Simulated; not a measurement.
# Preparing NbPO5 (P4/nmm) as a host crystal, part 2 of 2

Before any defect goes in: NbPO5 (P4/nmm) at rest, and how it screens a charge.

Plane-wave PAW DFT, PBEsol; relaxation of the host's cell and atoms (the session's first sound run).

So far: The structure; Host cell relaxation. The relaxed cell has a = 6.448, c = 4.073 Å (conventional setting).

**3. Dielectric tensors of the host**

The response to a uniform electric field gives the electronic dielectric tensor.

This step: plane-wave PAW DFPT, PBEsol; dielectric tensors, Born charges and zone-centre modes of the host.

Input file eps/input.yaml:

```yaml
crystal:
  lattice:
    - [6.4483443557, 0.0, 0.0]
    - [0.0, 6.4483443557, 0.0]
    - [0.0, 0.0, 4.07303905]
  atoms:
    - { symbol: Nb, position: [0.5, 0.0, 0.2214139161] }
    - { symbol: Nb, position: [0.0, 0.5, 0.7785860839] }
    - { symbol: P, position: [0.0, 0.0, 0.5] }
    - { symbol: P, position: [0.5, 0.5, 0.5] }
    - { symbol: O, position: [0.0, 0.8049163193, 0.716304651] }
    - { symbol: O, position: [0.0, 0.1950836807, 0.716304651] }
    - { symbol: O, position: [0.0, 0.5, 0.2128988004] }
    - { symbol: O, position: [0.5, 0.0, 0.7871011996] }
    - { symbol: O, position: [0.6950836807, 0.5, 0.716304651] }
    - { symbol: O, position: [0.3049163193, 0.5, 0.716304651] }
    - { symbol: O, position: [0.1950836807, 0.0, 0.283695349] }
    - { symbol: O, position: [0.5, 0.3049163193, 0.283695349] }
    - { symbol: O, position: [0.5, 0.6950836807, 0.283695349] }
    - { symbol: O, position: [0.8049163193, 0.0, 0.283695349] }
basis:
  ecutwfc: 420
hamiltonian:
  xc: pbesol
kpoints:
  mp_grid: { grid: [4, 4, 6] }
scf:
  occupations: { method: fixed }
  max_iter: 100
phonons:
  method: dfpt
  dielectric: true
  rigid_motions: translations
```

Launch:

```console
$ dft run input.yaml --threads 2 --pin off --max-ram 3768MiB --backend cpu --events-out ev --progress --plain --runs-dir out
```

Numbers of over 12 decimals in the logs are rounded to 6 here.

What it wrote:

```text
[...]
Crystal: 14 atoms, lattice volume = 169.362 Å³
Basis set: ecut = 420 eV, 3345 PW (Γ), exchange–correlation on 96×96×60 points (8 copies of the dense FFT grid, shifted against one another)
Bands: 62, of which v1, the nominal top of the filled ones, is band 48 counted from 1 (47 counted from 0)
Symmetry: 16 space group operations
k-points: 52 of 96 (irreducible under 1 space group operation, time reversal used)
[...]
SCF iter   1: F=—  HF=-16089.424247 eV  |F-HF|=—  |Δ(HF+E_count)|=         —  Δρ=1.54e-2  dr2=3.33e-1  ethr=1.77e-3  ⟨swp⟩=5.0  Hψ=12794  notcnv=0  defer=573
[...]
SCF iter  10: F=-16089.348936 eV  HF=-16089.348936 eV  |F-HF|=2.55e-11  |Δ(HF+E_count)|=   1.07e-9  Δρ=1.20e-7  dr2=3.17e-11  ethr=1.00e-12  ⟨swp⟩=20.2  Hψ=24600  notcnv=0
SCF 1 converged in 10 iterations: F = -16089.348936 eV  dr2 = 3.17e-11
[...]
DFPT response loops at Γ: preconditioner auto → Resta (q_TF=auto, 2.482 Å⁻¹)  ε∞=4.3 (no band partly filled); β = 1.00, the filter's whole step (`scf.mixing.beta` (0.50) is not read by the response loops at its default; [...]
── the response to a field inside a basis, on 4×4×6 k-points: an SCF that follows is theirs, and a resumed run solves both again ──
Bands: 49, of which v1, the nominal top of the filled ones, is band 48 counted from 1 (47 counted from 0)
k-points: 9 of 96
[...]
Eigensolver: Dense (9 Hₖ)
SCF iter   1: F=—  HF=-16088.950050 eV  |F-HF|=—  |Δ(HF+E_count)|=         —  Δρ=6.22e-4  dr2=1.75e-4  ethr=1.00e-1
[...]
SCF iter   6: F=-16088.950162 eV  HF=-16088.950162 eV  |F-HF|=6.89e-8  |Δ(HF+E_count)|=   3.11e-7  Δρ=4.53e-6  dr2=5.60e-8  ethr=5.19e-10
SCF 1 converged in 6 iterations: F = -16088.950162 eV  dr2 = 5.60e-8
[...]
SCF converged after 10 iterations
Free energy (F): -16089.348936 eV
[...]
Internal energy: -16089.348936 eV  (E = F + TS)
E sigma→0 (E₀):  -16089.348936 eV
Fermi energy:    5.596608 eV
[...]
--- Band table (eV; the first three rows and the last of 52) ---
[...]
[... further k-points left out ...]
--- Phonons (Γ-DFPT): 9 representative perturbations + reference, on 52 of 96 k-points (Σ response iterations 35) ---
  k mesh reduced under 1 symmetry operation, with k and −k counted as one. Each operation leaves every solved perturbation unchanged. A smaller set is not considered because the run solves the response to a homogeneous field
  ASR residual: 4.245e-5 → 0.000e0 eV/Å²; symmetrization residual: 6.034e-6 eV/Å²
  ASR residual per site (eV/Å²): 4.24e-5 4.24e-5 7.75e-6 7.75e-6 3.84e-5 3.84e-5 3.98e-5 3.98e-5 3.84e-5 3.84e-5 3.84e-5 3.84e-5 3.84e-5 3.84e-5
  Γ frequencies (cm⁻¹): 0.00 0.00 0.00 29.84 104.59 104.59 152.73 166.53 194.44 194.44 220.04 220.04 245.39 270.90 275.10 275.10 278.10 278.10 331.75 331.75 350.64 363.87 363.87 426.94 436.30 443.81 561.49 561.49 579.36 579.36 581.29 593.89 732.01 732.19 [...]
  ε∞ (high-frequency dielectric tensor):
        4.215562     0.000000     0.000000
        0.000000     4.215562     0.000000
        0.000000     0.000000     4.064491
  ε⁰ (static dielectric tensor: ions relaxed, cell fixed):
       14.191894     0.000000    -0.000000
        0.000000    14.191894     0.000000
       -0.000000     0.000000     7.805155
  ε⁰ − ε∞ (ionic part):
        9.976331     0.000000    -0.000000
        0.000000     9.976331     0.000000
       -0.000000     0.000000     3.740664
  softest optical mode at Γ: 29.84 cm⁻¹; the repairs (sum rule, projections) moved no ω² at Γ by more than (2.28 cm⁻¹)²
  Born effective charges Z* (e; rows j = field, columns β = displacement):
    site 0:
         6.40360   -0.00000    0.00000
         0.00000    6.40360   -0.00000
         0.00000    0.00000    6.34349
    site 1:
         6.40360    0.00000    0.00000
         0.00000    6.40360   -0.00000
         0.00000    0.00000    6.34349
    site 2:
         5.75165   -0.00000    0.00000
         0.00000    5.75165   -0.00000
         0.00000   -0.00000    3.50246
    site 3:
         5.75165    0.00000    0.00000
         0.00000    5.75165   -0.00000
         0.00000    0.00000    3.50246
    site 4:
        -1.28652    0.00000    0.00000
        -0.00000   -4.35646    1.15422
         0.00000    0.69623   -1.28200
    site 5:
        -1.28652   -0.00000   -0.00000
         0.00000   -4.35646   -1.15422
         0.00000   -0.69623   -1.28200
    site 6:
        -0.86930    0.00000    0.00000
         0.00000   -0.86930   -0.00000
         0.00000    0.00000   -4.71794
    site 7:
        -0.86930    0.00000    0.00000
         0.00000   -0.86930   -0.00000
         0.00000    0.00000   -4.71794
    site 8:
        -4.35646   -0.00000   -1.15422
        -0.00000   -1.28652   -0.00000
        -0.69623   -0.00000   -1.28200
    site 9:
        -4.35646    0.00000    1.15422
        -0.00000   -1.28652   -0.00000
         0.69623    0.00000   -1.28200
    site 10:
        -4.35646    0.00000    1.15422
        -0.00000   -1.28652   -0.00000
         0.69623    0.00000   -1.28200
    site 11:
        -1.28652    0.00000   -0.00000
        -0.00000   -4.35646   -1.15422
         0.00000   -0.69623   -1.28200
    site 12:
        -1.28652   -0.00000    0.00000
         0.00000   -4.35646    1.15422
         0.00000    0.69623   -1.28200
    site 13:
        -4.35646    0.00000   -1.15422
        -0.00000   -1.28652   -0.00000
        -0.69623   -0.00000   -1.28200
  Z* charge neutrality: 4.728e-2 e pre-enforcement
  solved inside a basis spanned on kpoints, on 4×4×6 k-points, its susceptibility summed on 6×6×8: ε∞ is read to err by 2.1e-2, Z* by 4.9e-2 e (field_mesh: kpoints solves on kpoints); Z* is corrected for what the basis lacks
  optical modes at Γ without the LO–TO term, one row a degenerate level:
      ω (cm⁻¹)  modes    IR ((D/Å)²/amu)
         29.84      1             0.0000
        104.59      2             0.0000
        152.73      1             0.0000
        166.53      1             0.0000
        194.44      2             0.0000
        220.04      2             5.3005
        245.39      1             4.9252
        270.90      1             0.0000
        275.10      2             0.0000
        278.10      2            36.9318
        331.75      2            78.0982
        350.64      1             0.0000
        363.87      2             0.0000
        426.94      1             0.0000
        436.30      1             0.0000
        443.81      1             0.0000
        561.49      2             1.5397
        579.36      2             0.0000
        581.29      1             0.0000
        593.89      1            15.4683
        732.01      1            81.8249
        732.19      1             0.0000
        959.97      1             0.0000
        986.34      2           275.1856
        988.74      2             0.0000
       1055.91      1             0.0000
       1080.37      1             0.0000
       1151.90      1            24.7882
  optical modes at Γ + LO–TO along q̂ = [1.0000, 0.0000, 0.0000]:
      ω (cm⁻¹)  modes    IR ((D/Å)²/amu)
         29.84      1             0.0000
        104.59      2             0.0000
        152.73      1             0.0000
        166.53      1             0.0000
        194.44      2             0.0000
        220.04      1             2.6503
        223.34      1             0.0883
        245.39      1             4.9252
        270.90      1             0.0000
        275.10      2             0.0000
        278.10      1            18.4659
        293.73      1             0.3709
        331.75      1            39.0491
        350.64      1             0.0000
        363.87      2             0.0000
        426.94      1             0.0000
        436.30      1             0.0000
        443.81      1             0.0000
        463.28      1            22.5836
        561.49      1             0.7698
        564.02      1             1.1581
        579.36      2             0.0000
        581.29      1             0.0000
        593.89      1            15.4683
        732.01      1            81.8249
        732.19      1             0.0000
        959.97      1             0.0000
        986.34      1           137.5928
        988.74      2             0.0000
       1055.91      1             0.0000
       1080.37      1             0.0000
       1151.90      1            24.7882
       1203.38      1           174.3270
  optical modes at Γ + LO–TO along q̂ = [0.0000, 1.0000, 0.0000]:
      ω (cm⁻¹)  modes    IR ((D/Å)²/amu)
         29.84      1             0.0000
        104.59      2             0.0000
        152.73      1             0.0000
        166.53      1             0.0000
        194.44      2             0.0000
        220.04      1             2.6503
        223.34      1             0.0883
        245.39      1             4.9252
        270.90      1             0.0000
        275.10      2             0.0000
        278.10      1            18.4659
        293.73      1             0.3709
        331.75      1            39.0491
        350.64      1             0.0000
        363.87      2             0.0000
        426.94      1             0.0000
        436.30      1             0.0000
        443.81      1             0.0000
        463.28      1            22.5836
        561.49      1             0.7698
        564.02      1             1.1581
        579.36      2             0.0000
        581.29      1             0.0000
        593.89      1            15.4683
        732.01      1            81.8249
        732.19      1             0.0000
        959.97      1             0.0000
        986.34      1           137.5928
        988.74      2             0.0000
       1055.91      1             0.0000
       1080.37      1             0.0000
       1151.90      1            24.7882
       1203.38      1           174.3270
  optical modes at Γ + LO–TO along q̂ = [0.0000, 0.0000, 1.0000]:
      ω (cm⁻¹)  modes    IR ((D/Å)²/amu)
         29.84      1             0.0000
        104.59      2             0.0000
        152.73      1             0.0000
        166.53      1             0.0000
        194.44      2             0.0000
        220.04      2             5.3005
        262.35      1             1.5536
        270.90      1             0.0000
        275.10      2             0.0000
        278.10      2            36.9318
        331.75      2            78.0982
        350.64      1             0.0000
        363.87      2             0.0000
        426.94      1             0.0000
        436.30      1             0.0000
        443.81      1             0.0000
        561.49      2             1.5397
        579.36      2             0.0000
        581.29      1             0.0000
        609.37      1             2.1854
        732.19      1             0.0000
        886.95      1            70.5295
        959.97      1             0.0000
        986.34      2           275.1856
        988.74      2             0.0000
       1055.91      1             0.0000
       1080.37      1             0.0000
       1200.97      1            52.7381
```

Wall time 7.4 min (2 threads of Arm Neoverse V2, shared host); peak memory 2.3 GiB; 15 min of CPU time.

Electronic dielectric tensor:

```
4.22 0.00 0.00
0.00 4.22 0.00
0.00 0.00 4.06
```

Static dielectric tensor:

```
14.19  0.00  0.00
 0.00 14.19  0.00
 0.00  0.00  7.81
```

The principal values of the electronic dielectric tensor are 4.06, 4.22 and 4.22. The principal values of the static dielectric tensor are 7.81, 14.19 and 14.19.

**4. Outcome**

```json
{"primitive cell vectors, lengths": "6.448, 6.448, 4.073 Å", "electronic dielectric constant": "principal values (4.06, 4.22, 4.22)", "static dielectric constant": "principal values (7.81, 14.19, 14.19)", "gap on the k-mesh of the response run (PBEsol)": "3.28 eV"}
```

**Reading.** First to last step the energy falls by 0.194 eV, across changes of basis; the largest move, 0.05 Å, is that of O7 and 1 other atom alike. The k-mesh can miss the band edges, so this gap is an upper bound at this level. All at zero temperature.

[Logs are printed without paths, hosts, clocks, repeated set-up lines and the standing remarks that a program may print on its own settings, such as how far it seeks lower states.]

[Hosts, paths, dates, database ids (printed as entryN), source tags and the programs' standing remarks are cut or masked in the printed files.]

[Runs of the host that timed out are not shown.]

[For some hosts the program warned that the k-mesh of the response run may be too coarse for force constants and the static dielectric constant; such warnings are not always shown.]
